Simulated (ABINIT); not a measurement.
Related calculations, starting from Te2Mo (P6_3/mmc).

It takes space group P6_3/mmc (No. 194, hexagonal). The conventional cell has a = 3.518 Å, b = 3.518 Å, c = 13.974 Å, α = 90.00°, β = 90.00°, γ = 120.00°. Nearest to Te lie 3 Mo at 2.72 Å. Nearest to Mo lie 6 Te at 2.72 Å. Farther neighbours and most contacts between anions are not listed.

```xyz
6
Lattice="3.5182 0.0000 0.0000 -1.7591 3.0469 0.0000 0.0000 0.0000 13.9736" Properties=species:S:1:pos:R:3 pbc="T T T"
Te    0.0000    2.0312    8.6776
Te    1.7591    1.0156    1.6908
Te    0.0000    2.0312   12.2828
Te    1.7591    1.0156    5.2960
Mo    0.0000    2.0312    3.4934
Mo    1.7591    1.0156   10.4802
```

The cell and positions come from the Crystallography Open Database and are kept as given unless a step says otherwise. Spin-orbit coupling is left out unless a run names it.

Binding of the lowest exciton below the direct gap on several meshes. The term is the screened Coulomb energy of one cell of the mesh. Program: ABINIT 10.8.3.

```csv
run,mesh cell's Coulomb term (eV),binding (eV)
12×12×4,0.0454,0.045
9×9×2,0.06929,0.070
6×6×1,0.1144,0.115
3×3×1,0.1816,0.200
```

Q: Fit the values against the mesh cell's Coulomb term by a straight line and predict the withheld run, 6×6×2 (mesh cell's Coulomb term = 0.0908). How good is the prediction?

Least squares: the means are x = 0.1027 and y = 0.107 eV; Σ(x − x̄)(y − ȳ) = 0.0122 and Σ(x − x̄)² = 0.01076, so the slope is 1.134.

binding: -0.009 +1.1340 x eV, with an r.m.s. residual of 0.003 eV. It predicts 0.094 eV; the run gave 0.085 eV, a miss of −0.009 eV, 6 % of the range of the series. The prediction is good.

The binding follows the mesh's own term while the mesh is too coarse to resolve the exciton, and levels off only beyond that, so no converged binding can be read from this line.

Limits: not at the basis limit; no spin-orbit coupling; coarse k mesh.

Measured cost of this study's runs, whether or not they are used above (ABINIT, PBE, Te2Mo, 6 atoms, cutoff 39 Ha), on shared hosts:

| run | k-mesh | bands | empty bands | screening cutoff | hardware | wall time |
| --- | --- | --- | --- | --- | --- | --- |
| SCF | 6×6×1 | – | – | – | 4 MPI ranks of Arm Neoverse V1 | 1.9 min |
| states at fixed density | 3×3×1 | 264 | – | – | 3 MPI ranks of Arm Neoverse V1 | 3.5 min |
| BSE | 3×3×1 | 64 | 2 | 3 Ha | 4 MPI ranks of Arm Neoverse V1 | 7.8 s |
| states at fixed density | 6×6×1 | 76 | – | – | 4 MPI ranks of Arm Neoverse V1 | 62 s |
| BSE | 6×6×1 | 64 | 2 | 3 Ha | 4 MPI ranks of Arm Neoverse V1 | 13 s |
| states at fixed density | 6×6×2 | 76 | – | – | 4 MPI ranks of Arm Neoverse V1 | 2 min |
| BSE | 6×6×2 | 64 | 2 | 3 Ha | 4 MPI ranks of Arm Neoverse V1 | 23 s |
| states at fixed density | 9×9×2 | 76 | – | – | 4 MPI ranks of Arm Neoverse V1 | 2.9 min |
| BSE | 9×9×2 | 64 | 2 | 3 Ha | 4 MPI ranks of Arm Neoverse V1 | 55 s |
| states at fixed density | 12×12×4 | 76 | – | – | 4 MPI ranks of Arm Neoverse V1 | 6.9 min |
| BSE | 12×12×4 | 64 | 2 | 3 Ha | 4 MPI ranks of Arm Neoverse V1 | 7.2 min |

Each time is that of one step. Some steps read the files of earlier runs, which need not all be listed here.

[Paths, hosts, dates, memory and timing lines, banners, echoed tables and standing remarks are left out of the program output.]

[Logs are printed without paths, hosts, clocks, repeated set-up lines and the standing remarks that a program may print on its own settings, such as how far it seeks lower states.]

[Runs of the session that timed out or met a known fault of the program may be left out.]

[Hosts, paths, dates, database ids (printed as entryN), source tags and the programs' standing remarks are cut or masked in the printed files.]

[G0W0 gaps are taken among the corrected bands and points alone; a level outside them can change the order at an edge.]

[Where the unnamed code stands beside ABINIT at settings called matched, ABINIT's density can come from a denser mesh and the files from another edition; pairs whose starting gaps differed by over 0.03 eV were left out, so agreement reads better than it is.]
